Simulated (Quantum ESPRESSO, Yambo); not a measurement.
# Quasiparticle gap of TlBr (Pm-3m) in Yambo, part 3 of 3

Wanted: ground state, empty states, screening and self-energy for TlBr (Pm-3m).

Quantum ESPRESSO 7.5 and Yambo 5.3.0; PBE and many-body steps on it, plane waves. Known limits of the many-body steps: not at the basis limit; exchange with frozen shells missing; coarse k mesh.

So far. Step 3 (Bands along the symmetry lines): The gap is 1.251 eV, as in the run before at this level. Step 4 (Empty states on the mesh, 4×4×4 mesh, 350 bands): On this mesh the gap is 1.251 eV.

**6. Screening and self-energy, 4×4×4 mesh, 350 bands, screening to 142.9 eV**

G0W0 replaces the xc potential by the self-energy, built once from these orbitals. Only a window of levels is corrected, while the sums run over the empty bands that the input names.

This step: G0W0 on PBE with spin-orbit coupling, plane waves, norm-conserving pseudopotentials.

The input, gw4.in:

```
HF_and_locXC
gw0
dyson
ppa
em1d
rim_cut
RandQpts= 1000000
RandGvec= 1 RL
EXXRLvcs= 54 Ry
VXCRLvcs= 216 Ry
Chimod= "HARTREE"
% BndsRnXp
 1 | 350 |
%
NGsBlkXp= 10.5 Ry
% LongDrXp
 1 | 1 | 1 |
%
% GbndRnge
 1 | 350 |
%
DysSolver= "n"
ExtendOut
PPAPntXp= 27.21138 eV
% QPkrange
 3 | 3 | 17 | 24 |
 10 | 10 | 17 | 24 |
 1 | 1 | 17 | 24 |
%
```

The run is started by

```console
$ OMP_NUM_THREADS=1 mpirun -n 4 yambo -F gw4.in -J gw4 -C gw4 > gw4.log
```

Log:

```text
 Yambo, version 5.3.0

 [02] CORE Variables Setup
 =========================

  [... cell, symmetries and grids as in the set-up ...]

  [02.05] Energies & Occupations
  ==============================

  [X] === General ===
  [X] Electronic Temperature                        :  0.000000  0.000000 [eV K]
  [X] Bosonic    Temperature                        :  0.000000  0.000000 [eV K]
  [X] Finite Temperature mode                       : no
  [X] El. density                                   :  0.31723E+24 [cm-3]
  [X] Fermi Level                                   :  5.364503 [eV]

  [X] === Gaps and Widths ===
  [X] Conduction Band Min                           :  1.250663 [eV]
  [X] Valence Band Max                              :  0.000000 [eV]
  [X] Filled Bands                                  :  20
  [X] Empty Bands                                   :    21   350
  [X] Direct Gap                                    :  1.651389 [eV]
  [X] Direct Gap localized at k                     :  3
  [X] Indirect Gap                                  :  1.250663 [eV]
  [X] Indirect Gap between kpts                     :   3  10
  [X] Last valence band width                       :  1.847616 [eV]
  [X] 1st conduction band width                     :  4.390372 [eV]

 [03] Transferred momenta grid and indexing
 ==========================================

 IBZ Q-points                                      :  10
 BZ  Q-points                                      :   64

 K/Q-points units:
 rlu = crystal or reduced units; cc = cartesian coordinates; iku = interal k-units

 Q [ 1]         [rlu]:  0.000000  0.000000  0.000000
 Q [ 2]         [rlu]:  0.000000  0.000000  0.250000
 Q [ 3]         [rlu]:  0.000000  0.000000 -0.500000
 Q [ 4]         [rlu]:  0.000000  0.250000  0.250000
 Q [ 5]         [rlu]:  0.000000  0.250000 -0.500000
 Q [ 6]         [rlu]:  0.000000 -0.500000 -0.500000
 Q [ 7]         [rlu]:  0.250000  0.250000  0.250000
 Q [ 8]         [rlu]:  0.250000  0.250000 -0.500000
 Q [ 9]         [rlu]:  0.250000 -0.500000 -0.500000
 Q [10]         [rlu]: -0.500000 -0.500000 -0.500000

 [04] Coloumb potential Random Integration (RIM)
 ===============================================

  [04.01] RIM initialization
  ==========================

  * Diagonal components only detected *

  8 x (sBL volume)        :  0.072879 [a.u.]
  sBZ random points       :  1000000
  Points outside the sBZ  :   7992674
  RL volume               :  0.583034 [a.u.]
  Integrated volume       :  0.583568 [a.u.]

  [04.02] RIM integrals
  =====================

  Gamma point sphere radius             :  0.075768 [a.u.]
  Points outside the sphere             :   799758
  [Int_sBZ(q=0) 1/q^2]*(Vol_sBZ)^(-1/3) =:  7.677921
                                 should be <:  7.795600

  Summary of Coulomb integrals for non-metallic bands |Q|[au] RIM/Bare

  Q [1] 0.100000E-4 0.984904 * Q [2] 0.208852 1.050352
  Q [4] 0.295361 1.048056 * Q [7] 0.361742 1.034451
  Q [3] 0.417703 1.019613 * Q [5] 0.467007 1.017752
  Q [8] 0.511580 1.015471 * Q [6] 0.590722 1.012155
  Q [9] 0.626555 1.010963 * Q [10] 0.723483 1.008585

 [05] Dipoles
 ============

  [05.01] Setup: observables and procedures
  =========================================

  [WARNING] [x,Vnl] slows the Dipoles computation. To neglect it rename the ns.kb_pp file

 [06] Dynamic Dielectric Matrix (PPA)
 ====================================

 [WR./gw4//ndb.pp]---------------------------------------------------------------
  Brillouin Zone Q/K grids (IBZ/BZ)                :   10   64   10   64
  RL vectors                                       :   3695 [WF]
  Coulomb cutoff potential                         : none
  Electronic Temperature                           :  0.000000 [K]
  Bosonic    Temperature                           :  0.000000 [K]
  PPA    diel. fun.  energies                      : Perdew, Burke & Ernzerhof(X)+Perdew, Burke & Ernzerhof(C)
  wavefunctions                                    : Perdew, Burke & Ernzerhof(X)+Perdew, Burke & Ernzerhof(C)
  Global Gauge                                     : length
  X matrix size                                    :  257
  X band range                                     :     1   350
  X e/h energy range                               : -1.000000 -1.000000 [eV]
  X Time ordering                                  : R
  X Hxc Kernel                                     : HARTREE
  X Drude frequency                                :  0.000000  0.000000
  X poles                                          :  100.0000 [o/o]
  RL vectors in the sum                            :   3695
  [r,Vnl] included                                 : yes
  Field direction                                  :  0.577350E-5  0.577350E-5  0.577350E-5
  BZ energy Double Grid                            : no
  BZ energy DbGd points                            : 0
  BZ Q point size factor                           : -1.000000
  X Optical Averaged directions                    : none

 [07] Local Exchange-Correlation + Non-Local Fock
 ================================================

 [VXC] Plane waves :  22887
 [EXS] Plane waves :  2945

 QP @ state[ 1 ] K range:  1  1
 QP @ state[ 1 ] b range:  17  24
 QP @ state[ 2 ] K range:  3  3
 QP @ state[ 2 ] b range:  17  24
 QP @ state[ 3 ] K range:  10  10
 QP @ state[ 3 ] b range:  17  24

 [xc] Functional : Perdew, Burke & Ernzerhof(X)+Perdew, Burke & Ernzerhof(C)
 [xc] LIBXC used to calculate xc functional
  PP Number of Atomic Species                      :  2
  NLCC RL compoments                               :  22887
  PP Number of Atomic Species                      :  2
  NLCC RL compoments                               :  22887

 [xc] E_xc :  -9.251487 [Ha]
      E_xc :  -18.50297 [Ry]

  Local XC kind (lXC) : Perdew, Burke & Ernzerhof(X)+Perdew, Burke & Ernzerhof(C)
  Non-Local XC kind (nlXC) : Hartree-Fock

  Corrections @ K [1] :  [eV]
 <17|nlXC|17> = -15.87598  0.59589E-17 <17|lXC|17> = -12.34468  0.61182E-11
 <18|nlXC|18> = -15.87591 -0.24528E-17 <18|lXC|18> = -12.34468  0.10286E-09
 <19|nlXC|19> = -15.87584  0.18824E-17 <19|lXC|19> = -12.34468  0.38778E-09
 <20|nlXC|20> = -15.87586  0.13395E-17 <20|lXC|20> = -12.34468 -0.18444E-09
 <21|nlXC|21> = -7.371148 -0.10981E-17 <21|lXC|21> = -11.27356  0.44339E-10
 <22|nlXC|22> = -7.371148  0.28729E-18 <22|lXC|22> = -11.27356  0.73357E-11
 <23|nlXC|23> = -3.677927 -0.48311E-18 <23|lXC|23> = -8.108270 -0.24023E-09
 <24|nlXC|24> = -3.677929 -0.18991E-18 <24|lXC|24> = -8.108271 -0.30134E-09

  Corrections @ K [3] :  [eV]
 <17|nlXC|17> = -16.25865 -0.33093E-17 <17|lXC|17> = -13.01234 -0.13257E-10
 <18|nlXC|18> = -16.25865  0.72882E-17 <18|lXC|18> = -13.01234 -0.30357E-10
[...]
Corrections @ K [10] :  [eV]
[...]
<20|nlXC|20> = -15.74775  0.79791E-17 <20|lXC|20> = -12.20305 -0.30498E-09
 <21|nlXC|21> = -6.308283 -0.20159E-17 <21|lXC|21> = -8.924257 -0.12087E-09
 <22|nlXC|22> = -6.308283 -0.98543E-18 <22|lXC|22> = -8.924257  0.21063E-10
 <23|nlXC|23> = -5.461587  0.16132E-17 <23|lXC|23> = -8.266729  0.41409E-10
 <24|nlXC|24> = -5.461419  0.15983E-17 <24|lXC|24> = -8.266729  0.21467E-09

  [07.01] Hartree-Fock occupations report
  =======================================

  [Hartree-Fock] === General ===
  [Hartree-Fock] Electronic Temperature             :  0.000000  0.000000 [eV K]
  [Hartree-Fock] Bosonic    Temperature             :  0.000000  0.000000 [eV K]
  [Hartree-Fock] Finite Temperature mode            : no
  [Hartree-Fock] El. density                        :  0.31723E+24 [cm-3]
  [Hartree-Fock] Fermi Level                        :  5.364503 [eV]

  [Hartree-Fock] === Gaps and Widths ===
  [Hartree-Fock] Conduction Band Min                :  2.705328 [eV]
  [Hartree-Fock] Valence Band Max                   : -0.376268 [eV]
  [Hartree-Fock] Filled Bands                       :  20
  [Hartree-Fock] Empty Bands                        :    21   350
  [Hartree-Fock] Direct Gap                         :  3.688121 [eV]
  [Hartree-Fock] Direct Gap localized at k          :   4
  [Hartree-Fock] Indirect Gap                       :  3.081596 [eV]
  [Hartree-Fock] Indirect Gap between kpts          :   4   9
  [Hartree-Fock] Last valence band width            :  5.016049 [eV]
  [Hartree-Fock] 1st conduction band width          :  6.838118 [eV]

 [08] Dyson equation: Newton solver
 ==================================

  [08.01] G0W0 (W PPA)
  ====================

  [  GW  ] Bands range     :     1   350
  [GW/PPA] G damping       :  0.100000 [eV]

  QP @ state[ 1 ] K range:  1  1
  QP @ state[ 1 ] b range:  17  24
  QP @ state[ 2 ] K range:  3  3
  QP @ state[ 2 ] b range:  17  24
  QP @ state[ 3 ] K range:  10  10
  QP @ state[ 3 ] b range:  17  24

   Sc/G bands                                       :     1   350
   Sc/G damping                                     :  0.100000 ev
   Sc bands terminator                              : no
   Sx RL components                                 :  2945

   QP @ state[ 1 ] K range                          :  1  1
   QP @ state[ 1 ] b range                          :  17  24
   QP @ state[ 2 ] K range                          :  3  3
   QP @ state[ 2 ] b range                          :  17  24
   QP @ state[ 3 ] K range                          :  10  10
   QP @ state[ 3 ] b range                          :  17  24
   GF energies kind                                 : Perdew, Burke & Ernzerhof(X)+Perdew, Burke & Ernzerhof(C)
   GF WF`s kind                                     : Perdew, Burke & Ernzerhof(X)+Perdew, Burke & Ernzerhof(C)
   Xs energies kind                                 : Perdew, Burke & Ernzerhof(X)+Perdew, Burke & Ernzerhof(C)
   Xs WF`s kind                                     : Perdew, Burke & Ernzerhof(X)+Perdew, Burke & Ernzerhof(C)

 [11] Game Over & Game summary
```

Numbers from this step:

```yaml
g0w0_gap_on_the_points_computed: 2.204 eV
starting_gap_on_the_mesh: 1.251 eV
k_of_the_valence_top: 0, 0, -0.5
k_of_the_conduction_bottom: -0.5, -0.5, -0.5
least_direct_g0w0_gap_on_the_computed_points: 2.584 eV
z_at_the_valence_top: 0.8026
z_at_the_conduction_bottom: 0.8261
```

The gap on the mesh goes from 1.25 eV to 2.20 eV, a correction of +0.95 eV.

Limits: finite bands, cutoff and mesh; exchange with frozen shells missing; coarse k mesh. v1 is the top filled band, c1 the lowest empty one. Levels before and after the correction, in eV, zero at the valence-band top of each column:

|  | conduction bottom | valence top |
| --- | --- | --- |
| Kohn-Sham | 1.25 | 0.00 |
| G0W0 | 2.20 | 0.00 |

|  | level | energy (eV) |
| --- | --- | --- |
| Kohn-Sham | (0 0 -0.5) v3 | -0.683 |
| Kohn-Sham | (0 0 -0.5) v2-v1 | 0.000 |
| Kohn-Sham | (0 0 -0.5) c1-c2 | 1.651 |
| Kohn-Sham | (0 0 -0.5) c3 | 5.149 |
| Kohn-Sham | (-0.5 -0.5 -0.5) v3-v1 | -1.848 |
| Kohn-Sham | (-0.5 -0.5 -0.5) c1-c2 | 1.251 |
| Kohn-Sham | (-0.5 -0.5 -0.5) c3 | 2.441 |
| G0W0 | (0 0 -0.5) v3 | -0.579 |
| G0W0 | (0 0 -0.5) v2-v1 | 0.000 |
| G0W0 | (0 0 -0.5) c1-c2 | 2.584 |
| G0W0 | (0 0 -0.5) c3 | 6.267 |
| G0W0 | (-0.5 -0.5 -0.5) v3-v1 | -1.814 |
| G0W0 | (-0.5 -0.5 -0.5) c1-c2 | 2.204 |
| G0W0 | (-0.5 -0.5 -0.5) c3 | 3.297 |

**7. Where the time went**

Times are wall times on the hardware named with each run, good to a factor of about two.

| step | time | memory (GiB) |
| --- | --- | --- |
| ground state | 15 s | 0.38 |
| bands along the symmetry lines | 13 s | 0.27 |
| empty states on the mesh | 93 s | 0.91 |

**8. Results**

| Item | Value |
| --- | --- |
| PBE gap | 1.25 eV, indirect |
| G0W0 gap on the mesh | 2.20 eV |
| GW settings | 4×4×4 mesh, 350 bands, screening to 142.9 eV, Godby-Needs plasmon pole |
| known limits | not at the basis limit; exchange with frozen shells missing; coarse k mesh |

In words: G0W0 moves the gap on the mesh from 1.25 eV to 2.20 eV (+0.95 eV), with Z of 0.80 and 0.83 at the edges. Only 3 of the mesh's irreducible points were corrected, so a valley elsewhere could overtake. The dearest step here is «screening and self-energy». Bands and cutoff are finite, so the gap is not at the basis limit. The miss can reach some tenths of an eV and take either sign; the mesh is an error of its own. In the G0W0 run levels were corrected at 3 k points alone, so a gap called «on the mesh» is the least over those, and an edge elsewhere would be missed. The 4×4×4 mesh is coarse for this cell, which bears on the long-range parts of exchange and screening. The norm-conserving file of at least one element keeps a d shell over frozen s and p shells of the same row. Exchange with those shells is missing from the self-energy, an error of 0.3 to 0.9 eV in cases checked, whose sign depends on which edge lies on those atoms.

[Paths, hosts, dates, memory and timing lines, banners, echoed tables and standing remarks are left out of the program output.]

[Logs are printed without paths, hosts, clocks, repeated set-up lines and the standing remarks that a program may print on its own settings, such as how far it seeks lower states.]

[Runs of the session that timed out or met a known fault of the program may be left out.]

[Hosts, paths, dates, database ids (printed as entryN), source tags and the programs' standing remarks are cut or masked in the printed files.]
